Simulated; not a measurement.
# WO3 (Cmcm): what size, symmetry and threads cost in G0W0, part 2 of 2

How does the cost of G0W0 grow with the cell? The test case is WO3 (Cmcm).

G0W0 on LDA, plane waves, PAW. Known limits of the many-body steps: not at the basis limit; no spin-orbit coupling; coarse k mesh.

So far. Step 7 (8 threads, 4×4×2 mesh): Against the run with 4×4×2 mesh, 121 empty bands, screening to 60 eV, the gap moves by +0.000 eV. Step 8 (16 atoms (2×1×1 cells), 2×4×2 mesh): The gap on the mesh goes from 1.00 eV to 2.11 eV, a correction of +1.11 eV. Between the two edge states, bare exchange in place of the xc potential would open the gap by 9.89 eV, and correlation takes back 8.78 eV.

## (9) 32 atoms (2×2×1 cells), 2×2×2 mesh

Input file input.yaml:

```yaml
crystal:
  lattice:
    - [5.47816574, -5.48150494, 0.0]
    - [5.47816574, 5.48150494, 0.0]
    - [0.0, 0.0, 7.6975634]
  atoms:
    - { symbol: W, position: [0.2717158701, 0.2282841299, 0.75] }
    - { symbol: W, position: [0.2282841299, 0.2717158701, 0.25] }
    - { symbol: O, position: [0.25, 0.25, 0.5] }
    - { symbol: O, position: [0.25, 0.25, 0.0] }
    - { symbol: O, position: [0.2464476897, 0.0015929397, 0.25] }
    - { symbol: O, position: [0.4984070603, 0.2535523103, 0.25] }
    - { symbol: O, position: [0.2535523103, 0.4984070603, 0.75] }
    - { symbol: O, position: [0.0015929397, 0.2464476897, 0.75] }
    - { symbol: W, position: [0.2717158701, 0.7282841299, 0.75] }
    - { symbol: W, position: [0.2282841299, 0.7717158701, 0.25] }
    - { symbol: O, position: [0.25, 0.75, 0.5] }
    - { symbol: O, position: [0.25, 0.75, 0.0] }
    - { symbol: O, position: [0.2464476897, 0.5015929397, 0.25] }
    - { symbol: O, position: [0.4984070603, 0.7535523103, 0.25] }
    - { symbol: O, position: [0.2535523103, 0.9984070603, 0.75] }
    - { symbol: O, position: [0.0015929397, 0.7464476897, 0.75] }
    - { symbol: W, position: [0.7717158701, 0.2282841299, 0.75] }
    - { symbol: W, position: [0.7282841299, 0.2717158701, 0.25] }
    - { symbol: O, position: [0.75, 0.25, 0.5] }
    - { symbol: O, position: [0.75, 0.25, 0.0] }
    - { symbol: O, position: [0.7464476897, 0.0015929397, 0.25] }
    - { symbol: O, position: [0.9984070603, 0.2535523103, 0.25] }
    - { symbol: O, position: [0.7535523103, 0.4984070603, 0.75] }
    - { symbol: O, position: [0.5015929397, 0.2464476897, 0.75] }
    - { symbol: W, position: [0.7717158701, 0.7282841299, 0.75] }
    - { symbol: W, position: [0.7282841299, 0.7717158701, 0.25] }
    - { symbol: O, position: [0.75, 0.75, 0.5] }
    - { symbol: O, position: [0.75, 0.75, 0.0] }
    - { symbol: O, position: [0.7464476897, 0.5015929397, 0.25] }
    - { symbol: O, position: [0.9984070603, 0.7535523103, 0.25] }
    - { symbol: O, position: [0.7535523103, 0.9984070603, 0.75] }
    - { symbol: O, position: [0.5015929397, 0.7464476897, 0.75] }
kpoints:
  mp_grid: { grid: [2, 2, 2] }
hamiltonian:
  xc: lda
scf:
  occupations: { method: fixed }
gw:
  n_empty_bands: 484
  ecut_chi: 60.0
  qp_bands: [v1, c1]
  qp_kpoints: band_edges
  screening: { model: contour_deformation }
```

The run is started by

```
$ dft run input.yaml --threads 16 --pin off --max-ram 36864MiB --backend cpu --events-out ev --progress --plain --runs-dir out
```

Numbers of over 12 decimals in the logs are rounded to 6 here.

Output:

```text
[...]
Crystal: 32 atoms, lattice volume = 462.294 Å³
Basis set: ecut = 420 eV, 9045 PW (Γ)
Bands: 160, of which v1, the nominal top of the filled ones, is band 128 counted from 1 (127 counted from 0)
Symmetry: 32 space group operations
[...]
k-points: 6 of 8
[...]
3   128      4.6331   -25.6705     4.9386   -20.8511  0.6972     4.7520     4.7524  root
     3   129      7.8961   -16.6753    -3.7896   -21.8078  0.7423     9.2939     9.2391  root
     4   128      4.6186   -25.6683     4.8880   -20.9131  0.6967     4.7509     4.7514  root
     4   129      7.6133   -16.4462    -3.8554   -21.6280  0.7466     8.9902     8.9396  root
     5   128      4.4627   -25.6149     4.9475   -20.7788  0.6946     4.5737     4.5741  root
     5   129      8.4268   -16.0946    -4.2398   -21.7111  0.7426     9.8672     9.8035  root
[key lines of the parts left out:]
SCF converged after 9 iterations
Free energy (F): -94372.541272 eV
Fermi energy:    5.121160 eV
```

Run time: 95 s. Hardware: 16 threads of Arm Neoverse V2, shared host; peak memory 7.3 GiB; 22 min of CPU time.

This step gave:

```
bands summed                                 : 612
RPA ε∞ on this mesh (eigenvalues)            : 5.685, 6.169, 10.29
plane waves in the screening matrix          : 461
G0W0 gap on the mesh                         : 2.108 eV
k of the valence top                         : 0, 0, 0
k of the conduction bottom                   : 0, 0, 0
starting gap on the mesh                     : 1.002 eV
least direct G0W0 gap on the computed points : 2.108 eV
```

The gap on the mesh goes from 1.00 eV to 2.11 eV, a correction of +1.11 eV. Between the two edge states, bare exchange in place of the xc potential would open the gap by 9.89 eV, and correlation takes back 8.78 eV.

## (10) 64 atoms (2×2×2 cells), 2×2×1 mesh

Input file input.yaml:

```yaml
crystal:
  lattice:
    - [5.47816574, -5.48150494, 0.0]
    - [5.47816574, 5.48150494, 0.0]
    - [0.0, 0.0, 15.3951268]
  atoms:
    - { symbol: W, position: [0.2717158701, 0.2282841299, 0.375] }
    - { symbol: W, position: [0.2282841299, 0.2717158701, 0.125] }
    - { symbol: O, position: [0.25, 0.25, 0.25] }
    - { symbol: O, position: [0.25, 0.25, 0.0] }
    - { symbol: O, position: [0.2464476897, 0.0015929397, 0.125] }
    - { symbol: O, position: [0.4984070603, 0.2535523103, 0.125] }
    - { symbol: O, position: [0.2535523103, 0.4984070603, 0.375] }
    - { symbol: O, position: [0.0015929397, 0.2464476897, 0.375] }
    - { symbol: W, position: [0.2717158701, 0.2282841299, 0.875] }
    - { symbol: W, position: [0.2282841299, 0.2717158701, 0.625] }
    - { symbol: O, position: [0.25, 0.25, 0.75] }
    - { symbol: O, position: [0.25, 0.25, 0.5] }
    - { symbol: O, position: [0.2464476897, 0.0015929397, 0.625] }
    - { symbol: O, position: [0.4984070603, 0.2535523103, 0.625] }
    - { symbol: O, position: [0.2535523103, 0.4984070603, 0.875] }
    - { symbol: O, position: [0.0015929397, 0.2464476897, 0.875] }
    - { symbol: W, position: [0.2717158701, 0.7282841299, 0.375] }
    - { symbol: W, position: [0.2282841299, 0.7717158701, 0.125] }
    - { symbol: O, position: [0.25, 0.75, 0.25] }
    - { symbol: O, position: [0.25, 0.75, 0.0] }
    - { symbol: O, position: [0.2464476897, 0.5015929397, 0.125] }
    - { symbol: O, position: [0.4984070603, 0.7535523103, 0.125] }
    - { symbol: O, position: [0.2535523103, 0.9984070603, 0.375] }
    - { symbol: O, position: [0.0015929397, 0.7464476897, 0.375] }
    - { symbol: W, position: [0.2717158701, 0.7282841299, 0.875] }
    - { symbol: W, position: [0.2282841299, 0.7717158701, 0.625] }
    - { symbol: O, position: [0.25, 0.75, 0.75] }
    - { symbol: O, position: [0.25, 0.75, 0.5] }
    - { symbol: O, position: [0.2464476897, 0.5015929397, 0.625] }
    - { symbol: O, position: [0.4984070603, 0.7535523103, 0.625] }
    - { symbol: O, position: [0.2535523103, 0.9984070603, 0.875] }
    - { symbol: O, position: [0.0015929397, 0.7464476897, 0.875] }
    - { symbol: W, position: [0.7717158701, 0.2282841299, 0.375] }
    - { symbol: W, position: [0.7282841299, 0.2717158701, 0.125] }
    - { symbol: O, position: [0.75, 0.25, 0.25] }
    - { symbol: O, position: [0.75, 0.25, 0.0] }
    - { symbol: O, position: [0.7464476897, 0.0015929397, 0.125] }
    - { symbol: O, position: [0.9984070603, 0.2535523103, 0.125] }
    - { symbol: O, position: [0.7535523103, 0.4984070603, 0.375] }
    - { symbol: O, position: [0.5015929397, 0.2464476897, 0.375] }
    - { symbol: W, position: [0.7717158701, 0.2282841299, 0.875] }
    - { symbol: W, position: [0.7282841299, 0.2717158701, 0.625] }
    - { symbol: O, position: [0.75, 0.25, 0.75] }
    - { symbol: O, position: [0.75, 0.25, 0.5] }
    - { symbol: O, position: [0.7464476897, 0.0015929397, 0.625] }
    - { symbol: O, position: [0.9984070603, 0.2535523103, 0.625] }
    - { symbol: O, position: [0.7535523103, 0.4984070603, 0.875] }
    - { symbol: O, position: [0.5015929397, 0.2464476897, 0.875] }
    - { symbol: W, position: [0.7717158701, 0.7282841299, 0.375] }
    - { symbol: W, position: [0.7282841299, 0.7717158701, 0.125] }
    - { symbol: O, position: [0.75, 0.75, 0.25] }
    - { symbol: O, position: [0.75, 0.75, 0.0] }
    - { symbol: O, position: [0.7464476897, 0.5015929397, 0.125] }
    - { symbol: O, position: [0.9984070603, 0.7535523103, 0.125] }
    - { symbol: O, position: [0.7535523103, 0.9984070603, 0.375] }
    - { symbol: O, position: [0.5015929397, 0.7464476897, 0.375] }
    - { symbol: W, position: [0.7717158701, 0.7282841299, 0.875] }
    - { symbol: W, position: [0.7282841299, 0.7717158701, 0.625] }
    - { symbol: O, position: [0.75, 0.75, 0.75] }
    - { symbol: O, position: [0.75, 0.75, 0.5] }
    - { symbol: O, position: [0.7464476897, 0.5015929397, 0.625] }
    - { symbol: O, position: [0.9984070603, 0.7535523103, 0.625] }
    - { symbol: O, position: [0.7535523103, 0.9984070603, 0.875] }
    - { symbol: O, position: [0.5015929397, 0.7464476897, 0.875] }
kpoints:
  mp_grid: { grid: [2, 2, 1] }
hamiltonian:
  xc: lda
scf:
  occupations: { method: fixed }
gw:
  n_empty_bands: 968
  ecut_chi: 60.0
  qp_bands: [v1, c1]
  qp_kpoints: band_edges
  screening: { model: contour_deformation }
```

Output:

```text
[...]
Crystal: 64 atoms, lattice volume = 924.588 Å³
Basis set: ecut = 420 eV, 18047 PW (Γ)
Bands: 320, of which v1, the nominal top of the filled ones, is band 256 counted from 1 (255 counted from 0)
Symmetry: 64 space group operations
[...]
k-points: 3 of 4
[...]
0   256      5.1212   -26.1899     4.9087   -21.4501  0.7025     5.2894     5.2901  root
     0   257      6.1231   -15.2762    -3.8749   -20.4255  0.7696     7.4373     7.3975  root
     1   256      5.1071   -26.1516     4.8858   -21.4377  0.7027     5.2782     5.2790  root
     1   257      6.2599   -15.4839    -3.7267   -20.4934  0.7665     7.5829     7.5427  root
     2   256      4.6186   -25.6683     4.8880   -20.9131  0.6967     4.7509     4.7514  root
     2   257      7.6133   -16.4462    -3.8555   -21.6280  0.7466     8.9901     8.9395  root
[key lines of the parts left out:]
SCF converged after 9 iterations
Free energy (F): -188745.082544 eV
Fermi energy:    5.121157 eV
```

The job ended after 4.9 min (16 threads; peak memory 16 GiB).

This step gave:

```yaml
bands_summed: 1224
rpa_eps_infinity_on_this_mesh_eigenvalues: 5.685, 6.169, 10.29
plane_waves_in_the_screening_matrix: 943
g0w0_gap_on_the_mesh: 2.107 eV
k_of_the_valence_top: 0, 0, 0
k_of_the_conduction_bottom: 0, 0, 0
starting_gap_on_the_mesh: 1.002 eV
least_direct_g0w0_gap_on_the_computed_points: 2.107 eV
```

The gap on the mesh goes from 1.00 eV to 2.11 eV, a correction of +1.11 eV. Between the two edge states, bare exchange in place of the xc potential would open the gap by 9.89 eV, and correlation takes back 8.78 eV.

## (11) 128 atoms (4×2×2 cells), 1×2×1 mesh

Input file input.yaml:

```yaml
crystal:
  lattice:
    - [10.95633148, -10.96300988, 0.0]
    - [5.47816574, 5.48150494, 0.0]
    - [0.0, 0.0, 15.3951268]
  atoms:
    - { symbol: W, position: [0.135857935, 0.2282841299, 0.375] }
    - { symbol: W, position: [0.114142065, 0.2717158701, 0.125] }
    - { symbol: O, position: [0.125, 0.25, 0.25] }
    - { symbol: O, position: [0.125, 0.25, 0.0] }
    - { symbol: O, position: [0.1232238449, 0.0015929397, 0.125] }
    - { symbol: O, position: [0.2492035301, 0.2535523103, 0.125] }
    - { symbol: O, position: [0.1267761551, 0.4984070603, 0.375] }
    - { symbol: O, position: [0.0007964699, 0.2464476897, 0.375] }
    - { symbol: W, position: [0.135857935, 0.2282841299, 0.875] }
    - { symbol: W, position: [0.114142065, 0.2717158701, 0.625] }
    - { symbol: O, position: [0.125, 0.25, 0.75] }
    - { symbol: O, position: [0.125, 0.25, 0.5] }
    - { symbol: O, position: [0.1232238449, 0.0015929397, 0.625] }
    - { symbol: O, position: [0.2492035301, 0.2535523103, 0.625] }
    - { symbol: O, position: [0.1267761551, 0.4984070603, 0.875] }
    - { symbol: O, position: [0.0007964699, 0.2464476897, 0.875] }
    - { symbol: W, position: [0.135857935, 0.7282841299, 0.375] }
    - { symbol: W, position: [0.114142065, 0.7717158701, 0.125] }
    - { symbol: O, position: [0.125, 0.75, 0.25] }
    - { symbol: O, position: [0.125, 0.75, 0.0] }
    - { symbol: O, position: [0.1232238449, 0.5015929397, 0.125] }
    - { symbol: O, position: [0.2492035301, 0.7535523103, 0.125] }
    - { symbol: O, position: [0.1267761551, 0.9984070603, 0.375] }
    - { symbol: O, position: [0.0007964699, 0.7464476897, 0.375] }
    - { symbol: W, position: [0.135857935, 0.7282841299, 0.875] }
    - { symbol: W, position: [0.114142065, 0.7717158701, 0.625] }
    - { symbol: O, position: [0.125, 0.75, 0.75] }
    - { symbol: O, position: [0.125, 0.75, 0.5] }
    - { symbol: O, position: [0.1232238449, 0.5015929397, 0.625] }
    - { symbol: O, position: [0.2492035301, 0.7535523103, 0.625] }
[... 92 atom lines left out ...]
    - { symbol: O, position: [0.875, 0.75, 0.75] }
    - { symbol: O, position: [0.875, 0.75, 0.5] }
    - { symbol: O, position: [0.8732238449, 0.5015929397, 0.625] }
    - { symbol: O, position: [0.9992035301, 0.7535523103, 0.625] }
    - { symbol: O, position: [0.8767761551, 0.9984070603, 0.875] }
    - { symbol: O, position: [0.7507964699, 0.7464476897, 0.875] }
kpoints:
  mp_grid: { grid: [1, 2, 1] }
hamiltonian:
  xc: lda
scf:
  occupations: { method: fixed }
gw:
  n_empty_bands: 1936
  ecut_chi: 60.0
  qp_bands: [v1, c1]
  qp_kpoints: band_edges
  screening: { model: contour_deformation }
```

Output:

```text
[...]
Crystal: 128 atoms, lattice volume = 1849.176 Å³
Basis set: ecut = 420 eV, 36125 PW (Γ)
Bands: 640, of which v1, the nominal top of the filled ones, is band 512 counted from 1 (511 counted from 0)
Symmetry: 64 space group operations
[...]
k-points: 2
[...]
k-point 1: bands = [... 508 lower, 4.6331, 4.6331, 5.1071, 5.1071, 6.2599, 6.2599, 7.6133, 7.6133, ... 124 higher]
[...]
0   512      5.1212   -26.1899     4.9088   -21.4501  0.7025     5.2895     5.2902  root
     0   513      6.1231   -15.2762    -3.8744   -20.4255  0.7696     7.4379     7.3981  root
     1   512      5.1071   -26.1516     4.8859   -21.4377  0.7027     5.2783     5.2790  root
     1   513      6.2599   -15.4838    -3.7261   -20.4934  0.7666     7.5836     7.5433  root
[key lines of the parts left out:]
SCF converged after 10 iterations
Free energy (F): -377490.165087 eV
Fermi energy:    5.121154 eV
```

The job ended after 23 min (16 threads; peak memory 21 GiB; 6 h of CPU time).

Numbers from this step:

```yaml
bands_summed: 2448
rpa_eps_infinity_on_this_mesh_eigenvalues: 5.685, 6.169, 10.29
plane_waves_in_the_screening_matrix: 1925
g0w0_gap_on_the_mesh: 2.108 eV
k_of_the_valence_top: 0, 0, 0
k_of_the_conduction_bottom: 0, 0, 0
starting_gap_on_the_mesh: 1.002 eV
least_direct_g0w0_gap_on_the_computed_points: 2.108 eV
```

The gap on the mesh goes from 1.00 eV to 2.11 eV, a correction of +1.11 eV. Between the two edge states, bare exchange in place of the xc potential would open the gap by 9.89 eV, and correlation takes back 8.78 eV.

## (12) The runs together

A supercell on the folded mesh samples the same points as the primitive cell, so the gap should stay. Times are wall times on shared hardware, named with each run.

```
                    run   mesh  irreducible k  bands  screening plane waves  threads  gap (eV)     time  CPU time  host memory (GiB)
  8 atoms (1×1×1 cells)  4×4×2             14    153                    117       16     2.107      8 s      94 s                1.2
            no symmetry  4×4×2             20    153                    117       16     2.107     19 s   3.8 min                2.1
               1 thread  4×4×2             14    153                    117        1     2.107     68 s      68 s               0.42
              2 threads  4×4×2             14    153                    117        2     2.107     36 s      70 s               0.45
              4 threads  4×4×2             14    153                    117        4     2.107     20 s      74 s               0.57
              8 threads  4×4×2             14    153                    117        8     2.107     13 s      85 s               0.82
 16 atoms (2×1×1 cells)  2×4×2             12    306                    233       16     2.107     41 s   9.4 min                3.3
 32 atoms (2×2×1 cells)  2×2×2              6    612                    461       16     2.108     95 s    22 min                7.3
 64 atoms (2×2×2 cells)  2×2×1              3   1224                    943       16     2.107  4.9 min    68 min                 16
128 atoms (4×2×2 cells)  1×2×1              2   2448                   1925       16     2.108   23 min       6 h                 21
```

## (13) Results

| Item | Value |
| --- | --- |
| 8 atoms (1×1×1 cells) | 8 s, gap 2.11 eV |
| no symmetry | 19 s, gap 2.11 eV |
| 1 thread | 68 s, gap 2.11 eV |
| 2 threads | 36 s, gap 2.11 eV |
| 4 threads | 20 s, gap 2.11 eV |
| 8 threads | 13 s, gap 2.11 eV |
| 16 atoms (2×1×1 cells) | 41 s, gap 2.11 eV |
| 32 atoms (2×2×1 cells) | 95 s, gap 2.11 eV |
| 64 atoms (2×2×2 cells) | 4.9 min, gap 2.11 eV |
| 128 atoms (4×2×2 cells) | 23 min, gap 2.11 eV |

What this shows: From 8 to 128 atoms the gap stays within 0.001 eV, while the time grows 172-fold. Over the last step it grows as about the power 2.2 of the size; fewer k points offset part of the fourth-power cost of the screening. Without symmetry the mesh holds 20 points in place of 14, the run takes 2.4 times as long and the gap changes by +0.000 eV. Going from 1 to 16 threads speeds the run 8.4-fold, an efficiency of about 53 %. The host was shared, so single times are good to a factor of about two.

[Paths, hosts, dates, memory and timing lines, banners, echoed tables and standing remarks are left out of the program output.]

[Logs are printed without paths, hosts, clocks, repeated set-up lines and the standing remarks that a program may print on its own settings, such as how far it seeks lower states.]

[Runs of the session that timed out or met a known fault of the program may be left out.]

[Cells called generated may have been cut or substituted from an entry of the Crystallography Open Database or the Materials Project.]

[Hosts, paths, dates, database ids (printed as entryN), source tags and the programs' standing remarks are cut or masked in the printed files.]
